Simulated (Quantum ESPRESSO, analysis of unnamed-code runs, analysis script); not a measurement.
# Where Al_i (4-fold void) puts its levels in AlP (F-43m) (Quantum ESPRESSO)

At which Fermi levels does Al_i (4-fold void) in AlP (F-43m) change its charge? Model: a cell of 54 host atoms with 1 Al put in.

Method: Quantum ESPRESSO plane-wave DFT, PBEsol, GBRV 1.5 PBEsol potentials, in Quantum ESPRESSO 7.5.

### Step 1. Set-up

The cell holds 55 atoms: 28 Al and 27 P. Its edges and angles: a = 11.598 Å, b = 11.598 Å, c = 11.598 Å, α = 60.0°, β = 60.0°, γ = 60.0°. It derives from AlP (space group F-43m). Nearest the centre at fractional (0.250, 0.917, 0.250): Al55 at 0.00 Å, Al21 at 2.37 Å, Al19 at 2.37 Å, Al3 at 2.37 Å, Al33 at 2.37 Å, P4 at 2.73 Å, P20 at 2.73 Å, P2 at 2.73 Å.

As a file:

```xyz
55
Lattice="0.0000 8.2014 8.2014 8.2014 0.0000 8.2014 8.2014 8.2014 0.0000" Properties=species:S:1:pos:R:3 pbc="T T T"
Al    0.0000    0.0000    0.0000
P     1.3669    1.3669    1.3669
Al    2.7338    2.7338    0.0000
P     4.1007    4.1007    1.3669
Al    5.4676    5.4676    0.0000
P     6.8345    6.8345    1.3669
Al    2.7338    0.0000    2.7338
P     4.1007    1.3669    4.1007
Al    5.4676    2.7338    2.7338
P     6.8345    4.1007    4.1007
Al    8.2014    5.4676    2.7338
P     9.5683    6.8345    4.1007
Al    5.4676    0.0000    5.4676
P     6.8345    1.3669    6.8345
Al    8.2014    2.7338    5.4676
P     9.5683    4.1007    6.8345
Al   10.9352    5.4676    5.4676
P    12.3020    6.8345    6.8345
Al    0.0000    2.7338    2.7338
P     1.3669    4.1007    4.1007
Al    2.7338    5.4676    2.7338
P     4.1007    6.8345    4.1007
Al    5.4676    8.2014    2.7338
P     6.8345    9.5683    4.1007
Al    2.7338    2.7338    5.4676
P     4.1007    4.1007    6.8345
Al    5.4676    5.4676    5.4676
P     6.8345    6.8345    6.8345
Al    8.2014    8.2014    5.4676
P     9.5683    9.5683    6.8345
Al    5.4676    2.7338    8.2014
P     6.8345    4.1007    9.5683
Al    8.2014    5.4676    8.2014
P     9.5683    6.8345    9.5683
Al   10.9352    8.2014    8.2014
P    12.3020    9.5683    9.5683
Al    0.0000    5.4676    5.4676
P     1.3669    6.8345    6.8345
Al    2.7338    8.2014    5.4676
P     4.1007    9.5683    6.8345
Al    5.4676   10.9352    5.4676
P     6.8345   12.3020    6.8345
Al    2.7338    5.4676    8.2014
P     4.1007    6.8345    9.5683
Al    5.4676    8.2014    8.2014
P     6.8345    9.5683    9.5683
Al    8.2014   10.9352    8.2014
P     9.5683   12.3020    9.5683
Al    5.4676    5.4676   10.9352
P     6.8345    6.8345   12.3020
Al    8.2014    8.2014   10.9352
P     9.5683    9.5683   12.3020
Al   10.9352   10.9352   10.9352
P    12.3020   12.3020   12.3020
Al    9.5683    4.1007    9.5683
```

Known beforehand: the electronic dielectric constant, 8.58, and the static one, 10.80, from a response run on this crystal (DFPT, PBEsol, ph.x of Quantum ESPRESSO) at that run's own cell.

The cell's shortest repeat is 11.6 Å.

### Step 2. Quantum ESPRESSO: the charge states

Each charge needs its own total energy at its own relaxed structure. These runs start from structures relaxed at a lower cutoff in the same cell. A uniform background keeps charged cells neutral.

Method: Quantum ESPRESSO plane-wave DFT, PBEsol, GBRV 1.5 PBEsol potentials. One state in full; the table below says how the others differ.

File pw.in:

```
&CONTROL
  calculation = 'relax'
  prefix = 'pwscf'
  outdir = './tmp'
  pseudo_dir = './pseudo'
  tprnfor = .true.
  disk_io = 'low'
  nstep = 70
  forc_conv_thr = 0.00097
  etot_conv_thr = 0.0001
/
&SYSTEM
  ibrav = 0
  nat = 55
  ntyp = 2
  ecutwfc = 40
  ecutrho = 324
  nbnd = 113
  occupations = 'fixed'
  tot_charge = 1
  nosym = .true.
/
&ELECTRONS
  conv_thr = 6d-08
  electron_maxstep = 100
  mixing_beta = 0.5
/
&IONS
  ion_dynamics = 'bfgs'
/
ATOMIC_SPECIES
Al    26.9815 al_pbesol_v1.uspp.F.UPF
P     30.9738 p_pbesol_v1.5.uspp.F.UPF
CELL_PARAMETERS angstrom
   0.0000000000    8.2013631476    8.2013631476
   8.2013631476    0.0000000000    8.2013631476
   8.2013631476    8.2013631476    0.0000000000
ATOMIC_POSITIONS crystal
Al     0.0004207126   -0.0006326980    0.0005103292
P      0.0859824685    0.0819091229    0.0862932467
Al    -0.0225376540    0.0080899771    0.3406751239
P      0.0837477550    0.0821686642    0.4153791095
[... 11 atom lines left out ...]
P      0.0854736439    0.7538553337    0.4144314586
[... 2 atom lines left out ...]
Al     0.3400879490    0.0078641333   -0.0211276555
P      0.4152154806    0.0817160826    0.0846972578
Al     0.3392271026    0.0054951278    0.3405161562
[... 9 atom lines left out ...]
Al     0.3328411265    0.6673043214    0.0002421981
P      0.4148745401    0.7535425200    0.0856913986
Al     0.3397469464    0.6460483774    0.3395246362
P      0.4149352733    0.7494643996    0.4155916764
[... 20 atom lines left out ...]
Al     0.2480362792    0.9168104987    0.2496031844
K_POINTS crystal
1
0.25 0.25 0.25 1.0
```

File pp_potential.in:

```
&INPUTPP
  prefix = 'pwscf'
  outdir = './tmp'
  filplot = 'potential.dat'
  plot_num = 11
/
&PLOT
  nfile = 1
  filepp(1) = 'potential.dat'
  iflag = 3
  output_format = 6
  fileout = 'potential.cube'
/
```

Command:

```bash
> OMP_NUM_THREADS=1 mpirun -n 4 pw.x -in pw.in > pw.out
> OMP_NUM_THREADS=1 mpirun -n 4 pp.x -in pp_potential.in > pp_potential.out
```

Log:

```text
[shortened: banners, details of potentials and solvers, and blank lines are left out]
     bravais-lattice index     =            0
     lattice parameter (alat)  =      21.9179  a.u.
     unit-cell volume          =    7445.3432 (a.u.)^3
     number of atoms/cell      =           55
     number of atomic types    =            2
     number of electrons       =       218.00
     number of Kohn-Sham states=          113
     kinetic-energy cutoff     =      40.0000  Ry
     charge density cutoff     =     324.0000  Ry
     scf convergence threshold =      6.0E-08
     mixing beta               =       0.5000
     number of iterations used =            8  plain     mixing
     energy convergence thresh.=      1.0E-04
     force convergence thresh. =      9.7E-04
     Exchange-correlation= SLA  PW   PSX  PSC
                           (   1   4  10   8   0   0   0)
     nstep                     =           70
     crystal axes: (cart. coord. in units of alat)
               a(1) = (   0.000000   0.707107   0.707107 )
               a(2) = (   0.707107   0.000000   0.707107 )
               a(3) = (   0.707107   0.707107   0.000000 )
     PseudoPot. # 1 for Al read from file:
     al_pbesol_v1.uspp.F.UPF
     Pseudo is Ultrasoft + core correction, Zval =  3.0
[...]
PseudoPot. # 2 for P  read from file:
     p_pbesol_v1.5.uspp.F.UPF
     Pseudo is Ultrasoft + core correction, Zval =  5.0
[...]
atomic species   valence    mass     pseudopotential
     Al                3.00    26.98150     Al( 1.00)
     P                 5.00    30.97380     P ( 1.00)
     No symmetry found
     site n.     atom                  positions (alat units)
[...]
k = 0.1768 0.1768 0.1768 ( 31782 PWs)   bands (ev):
    -6.5019  -5.8982  -5.6063  -5.4661  -5.4655  -5.3043  -5.2244  -5.2239
[...]
highest occupied, lowest unoccupied level (ev):     5.9392    7.0293
!    total energy              =    -606.70565717 Ry
     estimated scf accuracy    <       0.00000004 Ry
[...]
convergence has been achieved in  11 iterations
     Forces acting on atoms (cartesian axes, Ry/au):
     atom    1 type  1   force =    -0.00003587    0.00001053   -0.00003169
[...]
Total force =     0.005156     Total SCF correction =     0.000380
[...]
number of scf cycles    =   1
     number of bfgs steps    =   0
     energy             new  =    -606.7056571715 Ry
     new trust radius        =       0.0020767546 bohr
[...]
ATOMIC_POSITIONS (crystal)
Al               0.0004211874       -0.0006352175        0.0005105341
[...]
Self-consistent Calculation
[...]
k = 0.1768 0.1768 0.1768 ( 31782 PWs)   bands (ev):
    -6.5025  -5.8986  -5.6068  -5.4662  -5.4656  -5.3045  -5.2241  -5.2238
[...]
highest occupied, lowest unoccupied level (ev):     5.9387    7.0298
!    total energy              =    -606.70570140 Ry
[...]
convergence has been achieved in   7 iterations
     Forces acting on atoms (cartesian axes, Ry/au):
     atom    1 type  1   force =     0.00005458   -0.00006669    0.00004024
[...]
Total force =     0.003208     Total SCF correction =     0.000028
[...]
bfgs converged in   3 scf cycles and   2 bfgs steps
[...]
End of BFGS Geometry Optimization
     Final energy             =    -606.7057013967 Ry
[...]
ATOMIC_POSITIONS (crystal)
Al               0.0004200959       -0.0006337752        0.0005098838
[...]
JOB DONE.
```

It took 2.9 min on 4 MPI ranks of Arm Neoverse V2, shared host; peak memory 3.7 GiB; 12 min of CPU time.

The runs, on 4 MPI ranks of Arm Neoverse V2, shared host:

```tsv
charge	moment held (μB)	k-points	occupations	outcome	force calls	largest force component (eV/Å)	time
+1	no spin	one point at (¼, ¼, ¼)	fixed	converged	3	0.022	2.9 min
+1	no spin	2×2×2 shifted by half a step	fixed	converged	1	0.20	4.3 min
+3	no spin	one point at (¼, ¼, ¼)	fixed	converged	9	0.019	9.5 min
+3	no spin	2×2×2 shifted by half a step	fixed	converged	1	0.16	4.7 min
+2	1	one point at (¼, ¼, ¼)	fixed	converged	5	0.024	9.4 min
+2	1	2×2×2 shifted by half a step	fixed	converged	1	0.17	8.5 min
0	1	one point at (¼, ¼, ¼)	fixed	converged	2	0.021	3.8 min
0	1	2×2×2 shifted by half a step	fixed	converged	1	0.20	9.4 min
```

### Step 3. Corrections and levels

A charged cell interacts with its periodic copies and the background. The energy of a point charge, screened by the host's static dielectric constant, removes the leading part. The potential at far atoms (Gaussian weight of 0.7 Å), less the host's and less the model's, gives a shift, which enters times the charge.

The host is the defect-free supercell at the same k-points; band edges come from the unit cell, dense mesh. Chemical potentials: Al (fcc) and P (black phosphorus), in the same program.

Quantum ESPRESSO, by state, in eV:

```tsv
charge	moment (μB)	energy over the host, electrons at the valence top	point-charge term	shift at far sites	its spread	correction
+1	0	-89.216	0.186	0.128	0.032	0.315
+3	0	-91.407	1.677	0.083	0.035	1.927
+2	1	-90.386	0.745	0.105	0.032	0.954
0	1	-87.177	0.000	0.181	0.042	0.000
```

Potentials at atomic sites for charge +1, some of the atoms:

```tsv
atom	distance from the model charge, at the starting site (Å)	potential less the host's (eV)	point-charge model (eV)
Al21	2.542	-0.183	-0.168
Al3	2.580	-0.229	-0.161
P2	2.688	-0.109	-0.141
P4	2.713	-0.063	-0.137
Al15	4.528	0.194	0.027
Al25	4.539	0.202	0.028
Al5	4.543	0.201	0.028
Al7	4.549	0.199	0.028
P50	4.736	0.236	0.034
P28	4.855	-0.015	0.038
Al45	5.944	0.136	0.052
Al23	5.947	0.139	0.052
P10	6.104	0.191	0.059
P38	6.107	0.190	0.059
P12	6.113	0.186	0.059
P30	6.115	0.181	0.059
Al13	7.100	0.271	0.065
Al11	7.104	0.244	0.077
```

Levels between the charges obtained, the lowest state of each, in eV from the valence top:

```tsv
level	corrected	uncorrected
(+3/+2)	0.049	1.021
(+2/+1)	0.530	1.169
(+1/0)	1.725	2.040
```

Limit set by the element alone; other compounds of these elements are not counted. Chemical potentials from the elements' reference states: Al 0.00 eV, P -1.14 eV. Formation energies (Al-rich), with the Fermi level at the valence top and at the conduction bottom (gap 1.45 eV):

```tsv
charge	at valence top (eV)	at conduction bottom (eV)	correction included (eV)
+3	1.20	5.55	1.93
+2	1.25	4.15	0.95
+1	1.78	3.23	0.31
0	3.50	3.50	0.00
```

Fermi level (eV), lowest formation energy (eV) and a bar from the least value:
```
     0.00       1.20 
     0.13       1.51 #####
     0.26       1.77 #########
     0.40       2.04 ############
     0.53       2.30 ################
     0.66       2.44 ##################
     0.79       2.57 ####################
     0.92       2.70 ######################
     1.05       2.83 ########################
     1.19       2.96 ##########################
     1.32       3.10 ############################
     1.45       3.23 ##############################
```

Limit set by the element alone; other compounds of these elements are not counted. Chemical potentials from the elements' reference states: P 0.00 eV, Al -1.14 eV. Formation energy by charge state (P-rich; gap 1.45 eV):

```tsv
charge	at valence top (eV)	at conduction bottom (eV)	correction included (eV)
+3	2.34	6.69	1.93
+2	2.39	5.29	0.95
+1	2.92	4.37	0.31
0	4.65	4.65	0.00
```

Fermi level (eV), lowest formation energy (eV) and a bar from the least value:
```
     0.00       2.34 
     0.13       2.65 #####
     0.26       2.92 #########
     0.40       3.18 ############
     0.53       3.44 ################
     0.66       3.58 ##################
     0.79       3.71 ####################
     0.92       3.84 ######################
     1.05       3.98 ########################
     1.19       4.11 ##########################
     1.32       4.24 ############################
     1.45       4.37 ##############################
```

### Step 4. Outcome

```yaml
gap_of_the_host: 1.45 eV
level_plus_2_plus_1: 0.53 eV above the valence top
formation_energy_at_charge_plus_3_fermi_level_at_the_valence_top_the_exchanged_atoms_from_their_elements: 1.20 eV
formation_energy_at_charge_plus_2_fermi_level_at_the_valence_top_the_exchanged_atoms_from_their_elements: 1.25 eV
formation_energy_at_charge_plus_1_fermi_level_at_the_valence_top_the_exchanged_atoms_from_their_elements: 1.78 eV
```

In words: With Quantum ESPRESSO, Al_i (4-fold void) has (+2/+1) at 0.53 eV above the valence top and, in doubt (see the remarks), (+3/+2) at 0.05 eV, in a gap of 1.45 eV (charges 0 to +3 were run). The largest correction, 1.927 eV at charge +3, is 1.677 eV from the point charge and 0.250 eV from the shift. Of the steps between neighbouring charges, (+1/0) (1.73 eV) lies outside the gap. Where such a step puts a carrier into a host band, it costs more at these k-points than at the band edge (no band-filling term is applied), and its value means little; where the carrier stays bound, the too small gap or a large relaxation puts the step outside. (+3/+2) lies within 0.15 eV of a band edge, inside the error of the method. At charge 0 the highest filled level, taken at these k-points, reaches the height of the host's conduction bottom or passes it, so a bound state there is at best a resonance with the band. The potential shift scatters over the far sites; times the charge that is up to 0.10 eV, a measure of how far the corrections hold. At the relaxations' single k-point the defect-free supercell missed the unit cell's energy by 0.09 eV an atom, so the energies were taken again on a 2×2×2 mesh, where forces reach 0.20 eV/Å: the structures are not quite minima there. Limits: PBEsol makes the gap too small and tends to spread out bound carriers; force components of up to 0.20 eV/Å remain in a run at the final settings.

[Logs are printed without paths, hosts, clocks, repeated set-up lines and the standing remarks that a program may print on its own settings, such as how far it seeks lower states.]

[Hosts, paths, dates, database ids (printed as entryN), source tags and the programs' standing remarks are cut or masked in the printed files.]

[Where a table of states has a column of steps, it counts the stored structures, which are thinned; the runs took as many ionic steps or more.]

[For some hosts the program warned that the k-mesh of the response run may be too coarse for force constants and the static dielectric constant; such warnings are not shown here.]
